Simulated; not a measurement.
## Second-order optical response of CdSe

How strongly does CdSe double the frequency of light?

Method: DFT, PBE, plane-wave PAW, default files, scalar-relativistic, independent-particle optical response without local fields.

## 1. The structure

Symmetry: F-43m, No. 216, cubic system. Conventional cell: a = 6.141 Å, b = 6.141 Å, c = 6.141 Å, α = 90.00°, β = 90.00°, γ = 90.00°. Cd has 4 Se at 2.66 Å nearest. Nearest to Se lie 4 Cd at 2.66 Å. Farther neighbours and most contacts between anions are not listed.

## 2. Ground state and bands

First the ground state: is it a metal or has it a gap?

This step: DFT, PBE, plane-wave PAW, default files, scalar-relativistic, ground state.

input.yaml

```yaml
crystal:
  lattice:
    - [0.0, 3.0702711986, 3.0702711986]
    - [3.0702711986, 0.0, 3.0702711986]
    - [3.0702711986, 3.0702711986, 0.0]
  atoms:
    - { symbol: Cd, position: [0.0, 0.0, 0.0] }
    - { symbol: Se, position: [0.25, 0.25, 0.25] }
kpoints:
  mp_grid: { grid: [6, 6, 6] }
  band_path:
    path:
      - [[0.0, 0.0, 0.0], [0.5, 0.0, 0.5], [0.5, 0.25, 0.75], [0.375, 0.375, 0.75], [0.0, 0.0, 0.0], [0.5, 0.5, 0.5], [0.625, 0.25, 0.625], [0.5, 0.25, 0.75], [0.5, 0.5, 0.5], [0.375, 0.375, 0.75]]
      - [[0.625, 0.25, 0.625], [0.5, 0.0, 0.5]]
    npoints: 6
scf:
  occupations: { method: fermi_dirac, width: 0.05 }
  n_extra_bands: 6
hamiltonian:
  xc: pbe
  pseudopotentials: { kind: paw }
output:
  forces: true
  stress: true
  populations: true
  write_bands: true
  write_density: true
  write_potential: true
  elf: true
  volumetric_format: npy
```

Started as:

```bash
dft run input.yaml --threads 4 --pin off --max-ram 8192MiB --backend cpu --events-out ev --progress --plain --runs-dir out
```

Numbers of over 12 decimals in the logs are rounded to 6 here.

What it wrote:

```text
[...]
Crystal: 2 atoms, lattice volume = 57.884 Å³
Basis set: ecut = 420 eV, 1139 PW (Γ), exchange–correlation on 60×60×60 points (8 copies of the dense FFT grid, shifted against one another)
Bands: 24, of which v1, the nominal top of the filled ones, is band 18 counted from 1 (17 counted from 0)
[...]
Space group: F-43m (ITA 216), of the structure as read, at distance tolerance 3.9e-5 Å
k-points: 16 of 216 (time reversal used)
[...]
preconditioner: auto → none  [insulator: Δε(μ)=0.536 eV  Ē_g=13.602 eV  σ=0.050 eV  W_gap=0.99  n_scr=14 (ndim 8)  ℏωp=20.7 eV  f_vac=0.215  D(μ)=0.00/eV (n_scr^D=0)  ε∞_Penn≈3.3]
[...]
SCF 1 converged in 6 iterations: F = -13724.786130 eV  dr2 = 7.14e-9
[...]
SCF converged after 6 iterations
Free energy (F): -13724.786130 eV
[...]
Fermi energy:    7.378665 eV
[...]
```

The job ended after 1.7 s (4 threads of Arm Neoverse V1, shared host; peak memory 0.35 GiB; 5.8 s of CPU time).

Read-outs, printed or worked out from the files:

* free energy: -13724.7861 eV
* Fermi energy: 7.379 eV
* gap by band count: 0.5485 eV
* electrons: 36
* symmetry operations: 24
* pressure: 1.296 GPa
* volume: 57.88 Å³
* gap on the path: 0.5485 eV
* least direct gap on the path: 0.5485 eV

There is a gap, 0.55 eV on the path. The cell is left with a pressure of 1.3 GPa, as it stands unrelaxed at this level.

## 3. Spectrum

The spectrum is a sum over vertical transitions between filled and empty bands at the fixed density, so many empty bands are needed.

This step: DFT, PBE, plane-wave PAW, default files, scalar-relativistic, independent-particle optical response without local fields.

input.yaml, the sections that differ from step 2:

```yaml
kpoints:
  mp_grid: { grid: [6, 6, 6] }
scf:
  occupations: { method: fixed }
output:
  optics:
    e_range: [0, 20]
    de: 0.05
    sigma: 0.1
    nscf_kmesh: { grid: [8, 8, 8] }
    bands: { spectra_wanted_up_to: 20 }
# crystal, hamiltonian: as in step 2
```

What it wrote:

```text
[...]
Crystal: 2 atoms, lattice volume = 57.884 Å³
Basis set: ecut = 420 eV, 1139 PW (Γ)
Bands: 22, of which v1, the nominal top of the filled ones, is band 18 counted from 1 (17 counted from 0)
Symmetry: 24 space group operations
[...]
k-points: 16 of 216 (time reversal used)
[...]
SCF iter   1: F=—  HF=-13724.785628 eV  |F-HF|=—  |Δ(HF+E_count)|=         —  Δρ=9.37e-4  dr2=1.08e-3  ethr=1.77e-3  ⟨swp⟩=4.8  Hψ=1295  notcnv=0  defer=28
[...]
SCF iter   8: F=-13724.786129 eV  HF=-13724.786129 eV  |F-HF|=9.09e-12  |Δ(HF+E_count)|=  3.09e-11  Δρ=5.39e-8  dr2=1.27e-12  ethr=1.00e-12  ⟨swp⟩=5.1  Hψ=1269  notcnv=0
SCF 1 converged in 8 iterations: F = -13724.786129 eV  dr2 = 1.27e-12
[...]
NSCF: frozen V_eff on 29 k-points
output.optics: what the bands over the 46 summed would add to eps1, eps2 and the energy-loss function is held between a lower and an upper bound (6 Lanczos steps). eps1, eps2 and their loss function (loss_summed_bands) are given on every row as the summed bands alone make them. Along an axis, on a row where the two bounds hold the loss function to about 1 % of the greater of itself and 0.5 % of |1/eps|, its cell (loss_completed) is given, with the completed eps1 and eps2 that it is formed of (a cell that is left empty reads nan in the table and null in the record). The two bounds hold it so along every axis on all 401 rows up to 20.000 eV. [rest of the remark cut]
SCF converged after 8 iterations
Free energy (F): -13724.786129 eV
[...]
Internal energy: -13724.786129 eV  (E = F + TS)
E sigma→0 (E₀):  -13724.786129 eV
Fermi energy:    7.074211 eV
[...]
--- Band table (eV; the first three rows and the last of 16) ---
  k-point 0: bands = [... 14 lower, -0.4201, 7.0742, 7.0742, 7.0742, 7.6227, 13.0133, 13.0133, 13.0133]
  k-point 1: bands = [... 14 lower, -0.4208, 5.4097, 6.8763, 6.8763, 8.9264, 12.7575, 13.3246, 13.3246]
  k-point 2: bands = [... 14 lower, -0.3979, 3.6720, 6.5252, 6.5252, 9.4410, 13.5612, 13.5715, 13.5715]
  k-point 15: bands = [... 14 lower, 0.0013, 3.1987, 5.0411, 5.0648, 11.4613, 11.6253, 14.5718, 15.0720]
```

Wall time 12 s (4 threads); peak memory 0.73 GiB.

This step gave:

```
electronic dielectric constant ε∞, mean over x, y and z (by symmetry where fewer were run)                                                          : 8.307
absorption onset, first axis (α over 10⁴ cm⁻¹, or the direct gap if that lies higher)                                                               : 0.6313 eV
main peak of Im epsilon, first axis                                                                                                                 : 5.142 eV
centre of weight of the strongest loss peak in the window                                                                                           : 14.82 eV
photocurrent from vertical transitions in a film 500 nm thick on a perfect mirror (two passes), AM1.5G, no front reflection, all carriers collected : 60.99 mA/cm²
least direct gap on the mesh                                                                                                                        : 0.5485 eV
bands summed                                                                                                                                        : 46
spectra valid up to                                                                                                                                 : 31.34 eV
program's estimate of the k-sum error in Im epsilon                                                                                                 : 0.2 %
electrons in the f-sum                                                                                                                              : 15.00
```

The Im ε, any direction has structure finer than the step of the table below, so its rows give means over 1 eV, whole bins alone (the curve runs from 0 to 20 eV). Peaks (eV: height): 3.1: 7.59, 5.2: 12.4, 6.7: 8.84.

Table of Im ε, any direction by photon energy; means over each step:

```
photon energy (eV)  Im ε, any direction
                 1                 1.61
                 2                 2.46
                 3                 5.52
                 4                 5.43
                 5                 8.39
                 6                 6.34
                 7                 7.41
                 8                 3.69
                 9                 1.74
                10                 1.43
                11                 1.39
                12                0.839
                13                0.756
                14                0.935
                15                0.643
                16                0.530
                17                0.556
                18                0.326
                19                0.434
```

## 4. Second-order susceptibility

The static χ(2) follows from first-order wave functions by the 2n+1 theorem, local fields included.

This step: DFT, PBE, plane-wave PAW, default files, scalar-relativistic, static second-order response by perturbation theory.

input.yaml, the sections that differ from step 3:

```yaml
dielectric:
  raman: true
# crystal, kpoints, scf, hamiltonian: as in step 3
# output: removed
```

What it wrote:

```text
[...]
Crystal: 2 atoms, lattice volume = 57.884 Å³
Basis set: ecut = 420 eV, 1139 PW (Γ), exchange–correlation on 60×60×60 points (8 copies of the dense FFT grid, shifted against one another)
Bands: 22, of which v1, the nominal top of the filled ones, is band 18 counted from 1 (17 counted from 0)
[...]
k-points: 46 of 216 (irreducible under 4 space group operations, time reversal used)
[...]
SCF 1 converged in 8 iterations: F = -13724.786123 eV  dr2 = 5.99e-12
[...]
DFPT response loops at Γ: preconditioner auto → none (the input reference at scf.mixing.eps_inf says where Resta's filter doesn't serve); β = 0.50; Broyden in place of MSR1
[...]
Bands: 19, of which v1, the nominal top of the filled ones, is band 18 counted from 1 (17 counted from 0)
k-points: 60
[...]
SCF 1 converged in 7 iterations: F = -13724.787757 eV  dr2 = 2.18e-12
[...]
SCF converged after 8 iterations
Free energy (F): -13724.786123 eV
[...]
Fermi energy:    7.074213 eV
[...]
ε∞ (high-frequency dielectric tensor):
[...]
solved inside a basis spanned on kpoints, on 8×8×8 k-points transformed towards the longest dipole: ε∞ is read to err by 2.2e-2, Z* by 2.1e-2 e (field_mesh: kpoints solves on kpoints); Z* is corrected for what the basis lacks
[...]
```

Wall time 98 s (4 threads); peak memory 0.94 GiB.

Read-outs, printed or worked out from the files:

| Property | Result |
| --- | --- |
| largest chi(2) component at low energy | 151.5 pm/V |

Static second-order susceptibility; symmetry ties some of these components together. Chi2, by row:

| component | χ(2) (pm/V) | d (pm/V) |
| --- | --- | --- |
| xyz | 151.5 | 75.74 |

## 5. Summary of results

```json
{
  "gap on the path": "0.549 eV",
  "least direct gap on the path": "0.549 eV",
  "electronic dielectric constant ε∞, mean over x, y and z (by symmetry where fewer were run) (independent particles)": "8.31",
  "absorption onset, first axis (α over 10⁴ cm⁻¹, or the direct gap if that lies higher)": "0.631 eV",
  "main peak of Im epsilon, first axis": "5.14 eV",
  "centre of weight of the strongest loss peak in the window, first axis": "14.8 eV",
  "photocurrent from vertical transitions in a film 500 nm thick on a perfect mirror (two passes), AM1.5G, no front reflection, all carriers collected": "61.0 mA/cm²",
  "largest chi(2) component at low energy (second-order susceptibility)": "151 pm/V"
}
```

**Reading.** The largest component at low energy is 151 pm/V. In the base spectrum excitons and phonon-assisted transitions are missing, and so are local fields; PBE gaps are as a rule too small, which pulls the onset down and ε∞ up. In the base run ε includes the program's bounded estimate of what the bands above those summed add.

[Logs are printed without paths, hosts, clocks, repeated set-up lines and the standing remarks that a program may print on its own settings, such as how far it seeks lower states.]

[Hosts, paths, dates, database ids (printed as entryN), source tags and the programs' standing remarks are cut or masked in the printed files.]
